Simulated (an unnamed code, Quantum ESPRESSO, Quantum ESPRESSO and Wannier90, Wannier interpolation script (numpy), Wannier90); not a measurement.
**Spin Hall response of HfC**

Wanted: a Wannier model of HfC with spin–orbit coupling and its spin Hall conductivity.

Program: Quantum ESPRESSO and Wannier90. Level of theory: PBE, plane waves, spinors with spin–orbit coupling; Wannier interpolation. Results are calculated unless marked as measured.

This is a report of a sequence of runs, with most program output left out.

The database entry behind the starting cell differs from later determinations by our own check (about 0.2 % long), so it need not match the best structure at ambient conditions.

**1. Starting point**

Symmetry: Fm-3m, No. 225, cubic system. Conventional cell: a = 4.650 Å, b = 4.650 Å, c = 4.650 Å, α = 90.00°, β = 90.00°, γ = 90.00°. Nearest to Hf lie 6 C at 2.33 Å. C has 6 Hf at 2.33 Å nearest. Farther neighbours are not listed.

Structure file:

```cif
data_structure
_symmetry_space_group_name_H-M 'Fm-3m'
_symmetry_Int_Tables_number 225
_cell_length_a 4.6500
_cell_length_b 4.6500
_cell_length_c 4.6500
_cell_angle_alpha 90.000
_cell_angle_beta 90.000
_cell_angle_gamma 90.000
_cell_volume 100.54
loop_
_atom_site_label
_atom_site_type_symbol
_atom_site_symmetry_multiplicity
_atom_site_Wyckoff_symbol
_atom_site_fract_x
_atom_site_fract_y
_atom_site_fract_z
_atom_site_occupancy
Hf1 Hf 4 b 0.50000 0.00000 0.00000 1
C1 C 4 a 0.00000 0.00000 0.00000 1
```

The cell is taken from the Crystallography Open Database. 

**2. SCF on spinors**

A spin Hall current needs spin–orbit coupling here, so the states are spinors from the start. The run fixes the density and the energy scale for the windows of the Wannier step.

Contents of scf.in:

```
&control
  calculation = 'scf', prefix = 'w', outdir = './tmp', pseudo_dir = './pseudo'
/
&system
  ibrav = 0, nat = 2, ntyp = 2
  ecutwfc = 70
  occupations = 'smearing', smearing = 'fd', degauss = 0.003675
  nbnd = 37
  noncolin = .true., lspinorb = .true.
/
&electrons
  conv_thr = 1e-09, mixing_beta = 0.4, mixing_mode = 'plain', electron_maxstep = 100
/
CELL_PARAMETERS angstrom
 0.00000000 2.32500000 2.32500000
 2.32500000 0.00000000 2.32500000
 2.32500000 2.32500000 0.00000000
ATOMIC_SPECIES
 Hf 1.0 Hf.upf
 C 1.0 C.upf
ATOMIC_POSITIONS crystal
 Hf 0.50000000 0.50000000 0.50000000
 C 0.00000000 0.00000000 0.00000000
K_POINTS automatic
 8 8 8 0 0 0
```

Run with:

```sh
> OMP_NUM_THREADS=1 mpirun -n 2 pw.x -nk 2 -in scf.in > scf.out
```

Elapsed: 32 s, on 2 MPI ranks of Arm Neoverse V2, shared host.

This step gave:

```
Fermi energy : 15.36 eV
```

The run, held to time reversal, converged; its Fermi energy lies at 15.36 eV on this program's zero.

**3. Reference path**

A path that lies mostly off the mesh serves as the test of the interpolation.

Contents of bands.in:

```
&control
  calculation = 'bands', prefix = 'w', outdir = './tmp', pseudo_dir = './pseudo', verbosity = 'low'
/
&system
  ibrav = 0, nat = 2, ntyp = 2
  ecutwfc = 70
  occupations = 'smearing', smearing = 'fd', degauss = 0.003675
  nbnd = 37
  noncolin = .true., lspinorb = .true.
/
&electrons
  conv_thr = 1e-09, mixing_beta = 0.4, mixing_mode = 'plain', electron_maxstep = 100, diago_full_acc = .true.
/
CELL_PARAMETERS angstrom
 0.00000000 2.32500000 2.32500000
 2.32500000 0.00000000 2.32500000
 2.32500000 2.32500000 0.00000000
ATOMIC_SPECIES
 Hf 1.0 Hf.upf
 C 1.0 C.upf
ATOMIC_POSITIONS crystal
 Hf 0.50000000 0.50000000 0.50000000
 C 0.00000000 0.00000000 0.00000000
K_POINTS crystal_b
6
 0.00000000 0.00000000 0.00000000 10
 0.50000000 0.00000000 0.50000000 10
 0.62500000 0.25000000 0.62500000 10
 0.37500000 0.37500000 0.75000000 10
 0.00000000 0.00000000 0.00000000 10
 0.50000000 0.50000000 0.50000000 10
```

Run with:

```sh
> OMP_NUM_THREADS=1 mpirun -n 2 pw.x -nk 2 -in bands.in > bands.out
```

Elapsed: 40 s, on 2 MPI ranks; 80 s of CPU time.

**4. States on the Wannier mesh**

This interface needs every point of a uniform mesh, without symmetry, and many empty states for the outer window.

Contents of nscf.in:

```
&control
  calculation = 'nscf', prefix = 'w', outdir = './tmp', pseudo_dir = './pseudo', verbosity = 'low'
/
&system
  ibrav = 0, nat = 2, ntyp = 2
  ecutwfc = 70
  occupations = 'smearing', smearing = 'fd', degauss = 0.003675
  nbnd = 62
  noncolin = .true., lspinorb = .true.
  nosym = .true., noinv = .true.
/
&electrons
  conv_thr = 1e-09, mixing_beta = 0.4, mixing_mode = 'plain', electron_maxstep = 100, diago_full_acc = .true.
/
CELL_PARAMETERS angstrom
 0.00000000 2.32500000 2.32500000
 2.32500000 0.00000000 2.32500000
 2.32500000 2.32500000 0.00000000
ATOMIC_SPECIES
 Hf 1.0 Hf.upf
 C 1.0 C.upf
ATOMIC_POSITIONS crystal
 Hf 0.50000000 0.50000000 0.50000000
 C 0.00000000 0.00000000 0.00000000
K_POINTS crystal
125
 0.0000000000 0.0000000000 0.0000000000 0.00800000
 0.0000000000 0.0000000000 0.2000000000 0.00800000
 0.0000000000 0.0000000000 0.4000000000 0.00800000
 ... (the rest of the uniform mesh)
```

Run with:

```sh
> OMP_NUM_THREADS=1 mpirun -n 2 pw.x -nk 2 -in nscf.in > nscf.out
```

Wall time 3.1 min (2 MPI ranks); 6.2 min of CPU time.

**5. Overlaps, projections and spin matrices**

Overlaps between neighbouring points give spreads and the position operator; the spin matrices serve the spin current.

Contents of pw2wan.in:

```
&inputpp
  outdir = './tmp', prefix = 'w', seedname = 'w'
  write_mmn = .true., write_amn = .true., write_spn = .true., spn_formatted = .true.
/
```

Run with:

```sh
> OMP_NUM_THREADS=1 mpirun -n 2 pw2wannier90.x -in pw2wan.in > pw2wannier90.out
```

Run time: 42 s. Hardware: 2 MPI ranks.

**6. Another try**

This run tests a mistake that is easy to make.

Contents of w.win:

```
num_wann = 24
num_bands = 54
exclude_bands = 1-8
dis_win_max = 55.65
dis_froz_max = 18.36
dis_num_iter = 100
dis_conv_tol = 1e-7
dis_mix_ratio = 0.8
num_iter = 0
conv_tol = 1e-6
conv_window = 4
num_print_cycles = 50
guiding_centres = true
spinors = true
spn_formatted = true
write_u_matrices = true
begin projections
f=0.500000,0.500000,0.500000:s;p;d
f=0.000000,0.000000,0.000000:s;p
end projections
begin unit_cell_cart
ang
 0.00000000 2.32500000 2.32500000
 2.32500000 0.00000000 2.32500000
 2.32500000 2.32500000 0.00000000
end unit_cell_cart
begin atoms_frac
Hf 0.50000000 0.50000000 0.50000000
C 0.00000000 0.00000000 0.00000000
end atoms_frac
mp_grid = 5 5 5
begin kpoints
 0.0000000000 0.0000000000 0.0000000000
 0.0000000000 0.0000000000 0.2000000000
 0.0000000000 0.0000000000 0.4000000000
 ... (the rest of the uniform mesh)
end kpoints
```

Run with:

```sh
> OMP_NUM_THREADS=1 wannier90.x w > wannier90_bad.out
```

The input was rejected at the start.

The program's message: “w.amn has too many projections to be used without selecting a subset”

The fault put into the input: num_wann against the projections.

The number of functions must equal the number of projections that were written, unless a subset of them is selected.

**7. Wannier90**

The subspace is chosen for smoothness across the zone with the frozen states kept; with no localisation steps the functions are the projections of the trial orbitals on that subspace.

Changes to w.win since step 6:

```diff
@@ -1,2 +1,2 @@
-num_wann = 24
+num_wann = 26
 num_bands = 54
```

Run with:

```sh
> OMP_NUM_THREADS=1 mpirun -n 2 wannier90.x w > wannier90.out
```

Wannier90's subspace iteration was stopped at its cap, which is common practice; the check of the interpolation is the first test of the model.

This step gave:

* gauge-invariant spread: 21.44 Å²
* diagonal spread: 0.001111 Å²
* off-diagonal spread: 16.72 Å²
* total spread: 38.16 Å²

**8. Check of the interpolation**

Before any sum the model is held against the path.

Contents of w.win:

```
(the same file with)
geninterp = true
```

Run with:

```sh
> OMP_NUM_THREADS=1 postw90.x w > geninterp.out
```

Wannier model against the run's bands. Electronic bands along the path, in eV, zero at the Fermi level; # counts the bands kept:

```tsv
point	#1	#2	#3	#4	#5	#6	#7	#8
Γ	0.93	0.93	1.12	1.12	1.12	1.12	1.35	1.35
halfway	-3.51	-3.51	-0.52	-0.52	-0.44	-0.44	-0.23	-0.23
X	-2.61	-2.61	-1.74	-1.74	-0.17	-0.17	0.18	0.18
halfway	-2.74	-2.74	-2.17	-2.17	-0.58	-0.58	0.39	0.39
U	-3.53	-3.53	-2.67	-2.67	-1.57	-1.57	1.70	1.70
halfway	-3.86	-3.86	-2.70	-2.70	-2.19	-2.19	3.77	3.77
K	-3.53	-3.53	-2.67	-2.67	-1.57	-1.57	1.70	1.70
halfway	-3.69	-3.69	-2.25	-2.25	-1.89	-1.89	2.88	2.88
Γ	0.93	0.93	1.12	1.12	1.12	1.12	1.35	1.35
halfway	-2.98	-2.98	-1.72	-1.72	-1.66	-1.66	3.02	3.02
L	-6.05	-6.05	-2.99	-2.99	-2.90	-2.90	5.46	5.46
```

The same for DFT:

```tsv
point	#1	#2	#3	#4	#5	#6	#7	#8
Γ	0.93	0.93	1.12	1.12	1.12	1.12	1.35	1.35
X	-2.65	-2.65	-1.71	-1.71	-0.19	-0.19	0.16	0.16
U	-3.52	-3.52	-2.67	-2.67	-1.56	-1.56	1.65	1.65
K	-3.52	-3.52	-2.67	-2.67	-1.56	-1.56	1.65	1.65
Γ	0.93	0.93	1.12	1.12	1.12	1.12	1.35	1.35
L	-6.09	-6.09	-2.99	-2.99	-2.90	-2.90	5.34	5.34
```

Numbers from this step:

| Property | Result |
| --- | --- |
| miss along the path near the Fermi energy, r.m.s. | 0.0159 eV |
| miss along the path near the Fermi energy, largest | 0.0771 eV |

**9. Sums over the zone**

The spin Berry curvature peaks sharply where spin–orbit coupling splits states near the Fermi energy, so the sum is repeated on finer meshes, and a temperature smooths the occupation step.

A script takes Wannier90's subspace and gauge as they are, with no iterations of its own, and reads the exact spin matrices. Pairs of states closer than 0.02 eV are damped in the spin and orbital sums (the key broadening serves the optics alone). Meshes are rounded to multiples of the Wannier mesh, and the results are averaged over the point group, which imposes its zeros and equalities. The key l_leaves_out drops the listed p shells from the orbital operator. 

Contents of berry.in:

```
seed = w
model = wannier90
reduce_mesh = true
fermi_energy = 15.36382
temperature = 300
threads = 2
electrons = 8
meshes = 30 30 30  60 60 60  95 95 95
outer_window = 2.91 55.65
frozen_window = 2.91 18.36
l_leaves_out = 2  # p shells of the metals
broadening = 0.05
```

Run with:

```sh
> python berry.py berry.in
```

Elapsed: 40 s, on 2 threads; peak memory 0.34 GiB.

Counting electrons on the dense mesh moves the Fermi energy by +110 meV from the typed one; the mesh and smearing of the self-consistent run and the miss of the model all enter. All sums of the script use the moved value.

The model follows the run's bands within 1.5 eV of the Fermi energy to 16 meV r.m.s. and 77 meV at worst, inside the 50 and 400 meV that were set as limits.

On the meshes from coarse to fine the spin Hall component z:xy at 300 K reads -552, -552 and -552 (hbar/e) S/cm. The last step changes it by under 1 %, so at the Fermi energy the sum has settled for this model.

T = 300 K, mesh [95, 95, 95]. The spin Hall conductivity, z:xy = x:yz = y:zx by shift of the Fermi energy, zero at the neutral filling:

shift of the Fermi energy (eV), spin Hall conductivity, z:xy = x:yz = y:zx ((hbar/e) S/cm) and a bar from the least value:
```
    -1.50        -13 ##############################
    -1.35        -24 ##############################
    -1.20        -45 #############################
    -1.05        -80 ############################
    -0.95       -114 ###########################
    -0.80       -198 ########################
    -0.65       -387 ##################
    -0.50       -803 #####
    -0.35       -954 
    -0.20       -819 ####
    -0.05       -623 ###########
     0.00       -552 #############
     0.05       -470 ###############
     0.20       -279 ######################
     0.35       -195 ########################
     0.50       -141 ##########################
     0.65       -105 ###########################
     0.80       -106 ###########################
     0.95       -111 ###########################
     1.05       -111 ###########################
     1.20       -106 ###########################
     1.35        -73 ############################
     1.50        -44 #############################
```

**10. Spin Hall conductivity by postw90**

postw90 gives one component by its own formula, as a check of size and sign.

Contents of w.win:

```
(the same file with)
berry = true
berry_task = shc
shc_method = qiao
berry_kmesh = 20 20 20
shc_alpha = 1
shc_beta = 2
shc_gamma = 3
kubo_adpt_smr = false
kubo_smr_fixed_en_width = 0.05
fermi_energy_min = 14.3638
fermi_energy_max = 16.3638
fermi_energy_step = 0.1
```

Run with:

```sh
> OMP_NUM_THREADS=1 mpirun -n 2 postw90.x w > shc.out
```

T = 0 K, mesh [20, 20, 20]. Spin Hall conductivity, z:xy against shift of the Fermi energy, zero at the Fermi energy typed for the model:

```tsv
shift of the Fermi energy (eV)	spin Hall conductivity, z:xy ((hbar/e) S/cm)
-1.000	-34.7
-0.900	-66.2
-0.800	-114
-0.700	-134
-0.600	11.5
-0.500	-1031
-0.400	-824
-0.300	-910
-0.200	-808
-0.100	-742
0.000	-693
0.100	-466
0.200	-396
0.300	-174
0.400	-173
0.500	-126
0.600	-107
0.700	-128
0.800	-86.5
0.900	-68.8
1.000	-71.8
```

The scan is centred on the Fermi energy typed for the model. At zero temperature and on this coarse mesh it is a rough check: at zero shift it gives -693, and the dense sum at 300 K gave -552 for this component, at a Fermi energy moved by +110 meV. The two also damp close pairs of states differently (0.05 and 0.02 eV), which matters where spin–orbit splittings are that small.

**11. A check by hand**

The volume an atom is 12.57 Å³, and its cube root, d = 2.32 Å, serves as a length scale. One conductance quantum over that length gives (e²/h)/d = 3.874×10⁻⁵ S / 2.32×10⁻⁸ cm = 1670 S/cm. The computed -552 (ħ/e) × S/cm is -0.33 of that. For a sample with a resistivity of 50 μΩ cm (σ = 2×10⁴ S/cm, a value assumed for the example) the spin Hall angle, θ = (2e/ħ) σ_s/σ, would be 2 × -552/20000 = -5.5 %; authors who leave out the factor 2 quote half of that.

**12. Summary of results**

```
spin Hall conductivity z:xy (spin:current,field) at 300 K : -552 (hbar/e) S/cm
Wannier functions                                         : 26, miss along the path 16 meV r.m.s. near the Fermi energy
```

The spin Hall conductivity z:xy is -552 (hbar/e) S/cm, a sizeable value. Within ±1.0 eV this spin Hall component is largest in size, about -954, with the Fermi energy shifted by -0.35 eV; away from zero shift the mesh wasn't checked. Only the intrinsic part is computed; wherever there are carriers, scattering adds side-jump and skew parts of either sign.

[Logs and program files are shortened in this print: banners, set-up blocks, solver, clock and traceback lines can be left out without a mark of their own.]

[Logs are printed without paths, hosts, clocks, repeated set-up lines and the standing remarks that a program may print on its own settings, such as how far it seeks lower states.]

[Hosts, paths, dates, database ids (printed as entryN), source tags and the programs' standing remarks are cut or masked in the printed files.]

[Where a cell is said to come from a database of computed structures, the database is the Materials Project.]

[Lattice constants of own cells that a recipe calls measured were typed without a cited source.]

[This study's Quantum ESPRESSO runs used version 7.5.]
